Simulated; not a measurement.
## SrBr2 (Pnma): V_Br (site 1), q = −1

How does the lattice of SrBr2 (Pnma) respond to V_Br (site 1) at charge −1, and which states lie at the filling edge? The model is a cell of 72 host atoms with 1 Br taken out.

Method: plane-wave PAW DFT, PBEsol; relaxation and single points of a defect supercell at fixed charge in a uniform background.

### 1. The structure

The cell holds 71 atoms: 24 Sr and 47 Br. Its edges and angles: a = 11.228 Å, b = 14.057 Å, c = 15.403 Å, α = 90.0°, β = 90.0°, γ = 90.0°. It derives from SrBr2 (space group Pnma). Nearest the centre at fractional (0.625, 0.417, 0.440): Sr4 at 3.04 Å, Sr28 at 3.04 Å, Sr36 at 3.05 Å, Br11 at 3.79 Å, Br34 at 3.79 Å, Br30 at 3.84 Å, Br41 at 3.87 Å, Br5 at 4.06 Å. The cell carries charge −1.

Structure file:

```xyz
71
Lattice="11.2284 0.0000 0.0000 0.0000 14.0567 0.0000 0.0000 0.0000 15.4034" Properties=species:S:1:pos:R:3 pbc="T T T"
Sr    9.3400    1.1714    1.0496
Sr    1.8883    3.5142    6.6521
Sr    3.7258    1.1714    2.8012
Sr    7.5025    3.5142    4.9005
Br    4.3842    3.5142    4.7567
Br    6.8442    1.1714    2.9450
Br    1.4026    1.1714    4.7745
Br    1.2300    1.1714    0.9059
Br    7.0168    1.1714    6.7780
Br    9.8258    3.5142    2.9272
Br    9.9984    3.5142    6.7958
Br    4.2116    3.5142    0.9236
Sr    9.3400    1.1714    8.7513
Sr    1.8883    3.5142   14.3538
Sr    3.7258    1.1714   10.5029
Sr    7.5025    3.5142   12.6022
Br    4.3842    3.5142   12.4584
Br    6.8442    1.1714   10.6466
Br    1.4026    1.1714   12.4762
Br    1.2300    1.1714    8.6076
Br    7.0168    1.1714   14.4797
Br    9.8258    3.5142   10.6289
Br    9.9984    3.5142   14.4975
Br    4.2116    3.5142    8.6253
Sr    9.3400    5.8570    1.0496
Sr    1.8883    8.1997    6.6521
Sr    3.7258    5.8570    2.8012
Sr    7.5025    8.1997    4.9005
Br    4.3842    8.1997    4.7567
Br    6.8442    5.8570    2.9450
Br    1.4026    5.8570    4.7745
Br    1.2300    5.8570    0.9059
Br    9.8258    8.1997    2.9272
Br    9.9984    8.1997    6.7958
Br    4.2116    8.1997    0.9236
Sr    9.3400    5.8570    8.7513
Sr    1.8883    8.1997   14.3538
Sr    3.7258    5.8570   10.5029
Sr    7.5025    8.1997   12.6022
Br    4.3842    8.1997   12.4584
Br    6.8442    5.8570   10.6466
Br    1.4026    5.8570   12.4762
Br    1.2300    5.8570    8.6076
Br    7.0168    5.8570   14.4797
Br    9.8258    8.1997   10.6289
Br    9.9984    8.1997   14.4975
Br    4.2116    8.1997    8.6253
Sr    9.3400   10.5425    1.0496
Sr    1.8883   12.8853    6.6521
Sr    3.7258   10.5425    2.8012
Sr    7.5025   12.8853    4.9005
Br    4.3842   12.8853    4.7567
Br    6.8442   10.5425    2.9450
Br    1.4026   10.5425    4.7745
Br    1.2300   10.5425    0.9059
Br    7.0168   10.5425    6.7780
Br    9.8258   12.8853    2.9272
Br    9.9984   12.8853    6.7958
Br    4.2116   12.8853    0.9236
Sr    9.3400   10.5425    8.7513
Sr    1.8883   12.8853   14.3538
Sr    3.7258   10.5425   10.5029
Sr    7.5025   12.8853   12.6022
Br    4.3842   12.8853   12.4584
Br    6.8442   10.5425   10.6466
Br    1.4026   10.5425   12.4762
Br    1.2300   10.5425    8.6076
Br    7.0168   10.5425   14.4797
Br    9.8258   12.8853   10.6289
Br    9.9984   12.8853   14.4975
Br    4.2116   12.8853    8.6253
```

Screening for the image-charge correction: ε∞ = (3.26, 3.26, 3.29), ε0 = (6.43, 6.55, 6.35), from a response run on this crystal (DFPT, PBEsol) at that run's own cell.

The cell's shortest repeat is 11.2 Å.

### 2. Relaxation, PBEsol

Random displacements of about 0.05 Å break the site symmetry at the start, so that the relaxation can reach a distorted minimum if there is one. Forces are taken at one point at (¼, ¼, ¼). The cell holds 1 electron more than the neutral one, with a uniform background that keeps it neutral on the whole.

The input, qm1.relax/input.yaml:

```yaml
crystal:
  lattice:
    - [11.2283681, 0.0, 0.0]
    - [0.0, 4.68556281, 0.0]
    - [0.0, 0.0, 7.70168959]
  atoms:
    - { symbol: Sr, position: [0.83182333, 0.25, 0.13628497] }
    - { symbol: Sr, position: [0.16817667, 0.75, 0.86371503] }
    - { symbol: Sr, position: [0.33182333, 0.25, 0.36371503] }
    - { symbol: Sr, position: [0.66817667, 0.75, 0.63628497] }
    - { symbol: Br, position: [0.39045606, 0.75, 0.61762279] }
    - { symbol: Br, position: [0.60954394, 0.25, 0.38237721] }
    - { symbol: Br, position: [0.12491414, 0.25, 0.6199282] }
    - { symbol: Br, position: [0.10954394, 0.25, 0.11762279] }
    - { symbol: Br, position: [0.62491414, 0.25, 0.8800718] }
    - { symbol: Br, position: [0.87508586, 0.75, 0.3800718] }
    - { symbol: Br, position: [0.89045606, 0.75, 0.88237721] }
    - { symbol: Br, position: [0.37508586, 0.75, 0.1199282] }
  supercell: [1, 3, 2]
  defects: [{ vacancy: 32 }]
total_charge: -1
basis:
  ecutwfc: 420
  xc_grid: 2
hamiltonian:
  xc: pbesol
  pseudopotentials: { kind: paw, paw: { folder: soft_1 }, xc_functional: pbe }
kpoints:
  mp_grid: { grid: [1, 1, 1], shift: [0.25, 0.25, 0.25] }
scf:
  occupations: { method: fixed }
  max_iter: 80
output:
  forces: true
  charged_corrections: { epsilon: [3.26, 3.26, 3.29], static_epsilon: [6.43, 6.55, 6.35] }
relax:
  f_tol: 0.02
  max_steps: 80
  random_displacement: { amplitude: 0.05, seed: 7255 }
checkpoint:
  write: "../qm1.relax.run"
  compress: false
  write_wavefunctions: true
  write_every: 100000
```

The run is started by

```console
$ dft run input.yaml --threads 4 --pin off --max-ram 15073MiB --backend cpu --events-out ev --progress --plain --runs-dir out
```

Numbers of over 12 decimals in the logs are rounded to 6 here.

The log of the run:

```text
[... repeated set-up lines and file paths are left out, and long positions are rounded to six places ...]
Engine: dft, aarch64-unknown-linux-gnu
Pseudopotentials: kind: paw
Pseudopotential: Sr, paw, valence charge 10, recommended cutoff 420 eV (normal), soft_1/Sr.paw
Pseudopotential: Br, paw, valence charge 7, recommended cutoff 420 eV (normal), soft_1/Br.paw
Functional definition: PBEsol
  exchange = pbesol_x
  correlation = pbesol_c
Crystal: 71 atoms, lattice volume = 2431.172 Å³
Basis set: ecut = 420 eV, 47533 PW (Γ), exchange–correlation on 160×192×216 points (8 copies of the dense FFT grid, shifted against one another)
Bands: 356, of which v1, the nominal top of the filled ones, is band 285 counted from 1 (284 counted from 0)
Symmetry: 1 space group operations
k-points: 1
Non-local potential: Sr, projectors of the file, l = 0: 3, l = 1: 2, l = 2: 2
Non-local potential: Br, projectors of the file, l = 0: 2, l = 1: 2, l = 2: 2
PAW form: soft (Blöchl's): semilocal exchange-correlation on the pseudo side does not see the compensation charge
PAW frozen core: Sr, regenerated for the run's functional, and the local potential with it (the file was generated under x = pbe(κ = 0.804, μ = 0.219515), c = pbe(β = 0.066725))
PAW frozen core: Br, regenerated for the run's functional, and the local potential with it (the file was generated under x = pbe(κ = 0.804, μ = 0.219515), c = pbe(β = 0.066725))
PAW one-centre angular grid: Sr, 110 points (default); XC on 64 Gauss nodes
PAW one-centre angular grid: Br, 110 points (default); XC on 64 Gauss nodes
Initial density: superposition of atomic densities (chi_scale 0.1, normalization cell, long waves kept (reshape's long-wave potential 0.21 eV rms))
Initial wavefunctions: pseudopotential atomic-orbital guess
Functional: x = pbesol(κ = 0.804, μ = 0.123457), c = pbesol(β = 0.046)
SCF iter   1: F=—  HF=-212604.520645 eV  |F-HF|=—  |Δ(HF+E_count)|=         —  Δρ=3.76e-2  dr2=9.38e1  ethr=3.10e-3  ⟨swp⟩=10.0  Hψ=1427  notcnv=0  defer=69
preconditioner: auto → Resta (q_TF=auto, 2.142 Å⁻¹)  ε∞=5.0  [insulator: Δε(μ)=1.032 eV  Ē_g=6.353 eV  n_scr=396 (ndim 8)  ℏωp=12.7 eV  f_vac=0.016  ε∞_Penn≈5.0]
SCF iter   2: F=—  HF=-212578.097761 eV  |F-HF|=—  |Δ(HF+E_count)|=    2.64e1  Δρ=1.60e-2  dr2=2.02e1  ethr=3.10e-3  ⟨swp⟩=7.0  Hψ=696  notcnv=0  defer=66
SCF iter   3: F=—  HF=-212571.314023 eV  |F-HF|=—  |Δ(HF+E_count)|=    6.78e0  Δρ=5.06e-3  dr2=1.14e0  ethr=3.10e-3  ⟨swp⟩=5.0  Hψ=936  notcnv=0  defer=66
SCF iter   4: F=—  HF=-212571.165616 eV  |F-HF|=—  |Δ(HF+E_count)|=   1.48e-1  Δρ=1.33e-3  dr2=2.05e-1  ethr=2.00e-4  ⟨swp⟩=6.0  Hψ=685  notcnv=0  defer=69
SCF iter   5: F=—  HF=-212571.186239 eV  |F-HF|=—  |Δ(HF+E_count)|=   2.06e-2  Δρ=5.57e-4  dr2=1.55e-2  ethr=3.60e-5  ⟨swp⟩=6.0  Hψ=502  notcnv=0  defer=69
SCF iter   6: F=—  HF=-212571.208670 eV  |F-HF|=—  |Δ(HF+E_count)|=   2.24e-2  Δρ=1.94e-4  dr2=3.88e-3  ethr=2.72e-6  ⟨swp⟩=5.0  Hψ=445  notcnv=0  defer=69
SCF iter   7: F=—  HF=-212571.213746 eV  |F-HF|=—  |Δ(HF+E_count)|=   5.08e-3  Δρ=5.70e-5  dr2=1.58e-4  ethr=6.81e-7  ⟨swp⟩=5.0  Hψ=507  notcnv=0  defer=69
SCF iter   8: F=—  HF=-212571.214281 eV  |F-HF|=—  |Δ(HF+E_count)|=   5.35e-4  Δρ=1.60e-5  dr2=1.40e-5  ethr=2.77e-8  ⟨swp⟩=3.0  Hψ=489  notcnv=0  defer=69
SCF iter   9: F=-212571.214315 eV  HF=-212571.214313 eV  |F-HF|=1.44e-6  |Δ(HF+E_count)|=   3.20e-5  Δρ=5.24e-6  dr2=1.10e-6  ethr=1.75e-9  ⟨swp⟩=9.0  Hψ=1196  notcnv=0
SCF 1 converged in 9 iterations: F = -212571.214315 eV  dr2 = 1.10e-6
  greatest PAW one-centre occupation: 0.986 electrons in one spin orbital (limit 2), on the Sr atom at site 35 (counted from 0), in its partial waves of l = 0
relax step   1: F+E_penalty+E_count = -212571.21431490 eV  Δ(F+E_penalty+E_count) = +0.000e0 eV  max|allowed force component| = 5.227e-1 eV/Å  Δτ_max = 0.0000 Å  (9 SCF iters, dr2 threshold 1.00e-5 eV, accepted)
[... the SCF cycles and remarks between the steps are left out from here to the last step ...]
relax step   2: F+E_penalty+E_count = -212571.69738424 eV  Δ(F+E_penalty+E_count) = -4.831e-1 eV  max|allowed force component| = 1.677e-1 eV/Å  Δτ_max = 0.1997 Å  (7 SCF iters, dr2 threshold 1.71e-5 eV, accepted)
relax step   3: F+E_penalty+E_count = -212571.76652677 eV  Δ(F+E_penalty+E_count) = -6.914e-2 eV  max|allowed force component| = 8.062e-2 eV/Å  Δτ_max = 0.2000 Å  (7 SCF iters, dr2 threshold 1.76e-6 eV, accepted)
relax step   4: F+E_penalty+E_count = -212571.77633594 eV  Δ(F+E_penalty+E_count) = -9.809e-3 eV  max|allowed force component| = 3.251e-2 eV/Å  Δτ_max = 0.0624 Å  (6 SCF iters, dr2 threshold 6.69e-7 eV, accepted)
SCF iter   1: F=—  HF=-212571.778946 eV  |F-HF|=—  |Δ(HF+E_count)|=         —  Δρ=2.92e-4  dr2=4.07e-3  ethr=7.57e-6  ⟨swp⟩=9.0  Hψ=852  notcnv=0  defer=69
SCF iter   2: F=—  HF=-212571.777906 eV  |F-HF|=—  |Δ(HF+E_count)|=   1.04e-3  Δρ=1.38e-4  dr2=7.41e-4  ethr=7.14e-7  ⟨swp⟩=2.0  Hψ=641  notcnv=0  defer=69
SCF iter   3: F=—  HF=-212571.777678 eV  |F-HF|=—  |Δ(HF+E_count)|=   2.28e-4  Δρ=2.87e-5  dr2=1.96e-5  ethr=1.30e-7  ⟨swp⟩=3.0  Hψ=557  notcnv=0  defer=69
SCF iter   4: F=—  HF=-212571.777970 eV  |F-HF|=—  |Δ(HF+E_count)|=   2.92e-4  Δρ=4.50e-6  dr2=8.92e-7  ethr=3.44e-9  ⟨swp⟩=2.0  Hψ=572  notcnv=0  defer=68
SCF iter   5: F=—  HF=-212571.777971 eV  |F-HF|=—  |Δ(HF+E_count)|=   4.12e-7  Δρ=1.44e-6  dr2=1.10e-7  ethr=1.75e-11  ⟨swp⟩=8.0  Hψ=1360  notcnv=0
SCF iter   6: F=-212571.777971 eV  HF=-212571.777971 eV  |F-HF|=1.10e-8  |Δ(HF+E_count)|=   1.15e-7  Δρ=3.77e-7  dr2=9.40e-9  ethr=1.75e-11  ⟨swp⟩=6.0  Hψ=1115  notcnv=0
SCF 5 converged in 6 iterations: F = -212571.777971 eV  dr2 = 9.40e-9
relax step   5: F+E_penalty+E_count = -212571.77797079 eV  Δ(F+E_penalty+E_count) = -1.635e-3 eV  max|allowed force component| = 9.068e-3 eV/Å  Δτ_max = 0.0099 Å  (6 SCF iters, accepted)
NSCF: frozen V_eff on 1 k-points
the band table was solved once a step of the walk had ended and its energy, with any forces and stress, was formed, with the checks that follow a solve (1899 applications of the Hamiltonian). They found nothing against the state; [...]
SCF converged after 6 iterations
Free energy (F): -212571.777971 eV
Harris-Foulkes:  -212571.777971 eV  (|F-HF|=1.10e-8)
Internal energy: -212571.777971 eV  (E = F + TS)
E sigma→0 (E₀):  -212571.777971 eV
Fermi energy:    6.809113 eV
--- Per-component energies (eV) ---
  E_band       = -3771.910673
  E_kinetic    = 11811.436797
  E_local      = -28823.737422  (includes V_loc(G=0)·N_el)
  E_nonlocal   = 8066.343935
  E_hartree    = 7680.794939
  E_xc         = -13365.235755
  E_vxc        = -8897.309464  (∫ρ·V_xc dr)
  E_paw        = -170003.716626  (= ΣΔE_a)
  E_vpaw       = -1290.233974  (= ΣTr[D̂ρ^β])
  E_aug_tail   = -0.000399  (compensation charges beyond the density's cutoff)
  E_ewald      = -27945.224523
  E_core_change = 7.561083  (= ΣΔE_core)
  E_smearing   = -0.000000  (= −TS)
  E_closure    = 0.000000  (closes the sum)
  E_deformation_potential = -10.673072  (in the stress; not in F)
  Σ components = -212571.777971   (vs F -212571.777971, Δ=0.00e0)
--- Forces (eV/Å), atoms counted from 1 ---
  atom   1  Sr     0.00034853    -0.00243982     0.00024437
  atom   2  Sr     0.00161754    -0.00519551    -0.00340981
  [... 1 atom left out ...]
  atom   4  Sr    -0.00210866    -0.00260141    -0.00434326
  atom   5  Br     0.00180220     0.00424772     0.00561014
  [... 5 atoms left out ...]
  atom  11  Br    -0.00070668     0.00198647     0.00068608
  [... 16 atoms left out ...]
  atom  28  Sr    -0.00127559     0.00169009    -0.00282164
  atom  29  Br    -0.00003287    -0.00290018     0.00422367
  atom  30  Br     0.00072725     0.00141827     0.00185754
  [... 3 atoms left out ...]
  atom  34  Br     0.00037348    -0.00256443     0.00110605
  [... 1 atom left out ...]
  atom  36  Sr     0.00157479    -0.00087302    -0.00100052
  [... 4 atoms left out ...]
  atom  41  Br     0.00045880     0.00093229    -0.00183938
  [... 5 atoms left out ...]
  atom  47  Br     0.00111416    -0.00142780    -0.00268097
  [... 24 atoms left out ...]
  max |Σ_I F_I| component: 2.44e-5 eV/Å
--- Charged-cell corrections in eV (Makov–Payne, q = -1.000 e, ε = [6.430, 6.550, 6.350]) ---
  F (periodic)     = -212571.777971  (uncorrected; the corrections below are reported, never added to it)
  E_corr1          = +0.229233  (monopole, q²α_M/2ε̄L, of the cell on which ε is isotropic)
  F Makov-Payne    = -212571.548737  (F + E_corr1; no measured alignment; for a localised charge, not one spread in a band: unchecked)
  no potential alignment in this run, which stands beside a crystal: run the host's input off dft write-host-input, and read the two finished runs by dft place-levels (neither reads a slab, a wire or a sheet, whose cell leaves a vacuum)
--- Band table (eV) ---
  k-point 0: bands = ["-30.5241", "-30.5113", "-30.5081", "-30.5031", [... 348 left out ...] "9.3604", "9.3787", "9.3975", "9.4041"]
--- Relaxed structure (5 steps of the walk, 5 accepted, 0 SCFs on fresh bases) ---
  F+E_penalty+E_count = -212571.77797079 eV   max|allowed force component| = 9.068e-3 eV/Å
  atoms:
    - { symbol: Sr, position: [0.829503, 0.084455, 0.070957] }
    - { symbol: Sr, position: [0.170495, 0.250455, 0.432351] }
    [... 1 atom left out ...]
    - { symbol: Sr, position: [0.670086, 0.265393, 0.328184] }
    - { symbol: Br, position: [0.390439, 0.251224, 0.308798] }
    [... 5 atoms left out ...]
    - { symbol: Br, position: [0.898510, 0.240648, 0.439534] }
    [... 16 atoms left out ...]
    - { symbol: Sr, position: [0.670611, 0.567782, 0.328086] }
    - { symbol: Br, position: [0.390825, 0.581542, 0.309043] }
    - { symbol: Br, position: [0.603767, 0.416540, 0.185725] }
    [... 3 atoms left out ...]
    - { symbol: Br, position: [0.899026, 0.592930, 0.439396] }
    [... 1 atom left out ...]
    - { symbol: Sr, position: [0.818092, 0.416710, 0.550330] }
    [... 4 atoms left out ...]
    - { symbol: Br, position: [0.605003, 0.416470, 0.688036] }
    [... 5 atoms left out ...]
    - { symbol: Br, position: [0.377148, 0.584397, 0.560538] }
    [... 24 atoms left out ...]
```

It took 4.5 min on 4 threads of Arm Neoverse V1, shared host; peak memory 4.3 GiB; 18 min of CPU time.

Relaxation path:

```csv
step,energy less that of the first step (eV),largest force component (eV/Å)
1,0.0000,0.5227
2,-0.4831,0.1677
3,-0.5522,0.0806
4,-0.5620,0.0325
5,-0.5637,0.0091
```

The atoms that moved most (Å, from the sites as typed, ahead of the random displacement, the mean shift of all atoms taken out):

```
atom      dx      dy      dz  length
Sr36  -0.154   0.003  -0.276   0.316
 Sr4   0.022   0.219   0.153   0.268
Sr28   0.028  -0.216   0.151   0.265
Br34   0.097   0.138  -0.029   0.171
Br11   0.091  -0.129  -0.027   0.160
Br22  -0.057   0.056  -0.081   0.114
Br45  -0.057  -0.053  -0.079   0.111
Br30  -0.065   0.001  -0.086   0.107
```

The largest force component ends at 0.0091 eV/Å, within the tolerance of 0.02 eV/Å. The energy fell by 0.56 eV, counted from the randomly displaced start.

Neighbours of the ideal centre at the end:

```csv
atom,distance (Å)
Sr36,2.755
Sr4,2.783
Sr28,2.784
Br41,3.827
Br30,3.924
Br11,3.945
Br34,3.951
Br29,4.044
Br5,4.053
Br47,4.092
Br24,4.099
```

(Part 1 of 2 ends here.)

[Logs are printed without paths, hosts, clocks, repeated set-up lines and the standing remarks that a program may print on its own settings, such as how far it seeks lower states.]

[Hosts, paths, dates, database ids (printed as entryN), source tags and the programs' standing remarks are cut or masked in the printed files.]

[A defect's name tells the site on which it was built; relaxed atoms can leave that site.]

[For some hosts the program warned that the k-mesh of the response run may be too coarse for force constants and the static dielectric constant; such warnings are not shown here.]
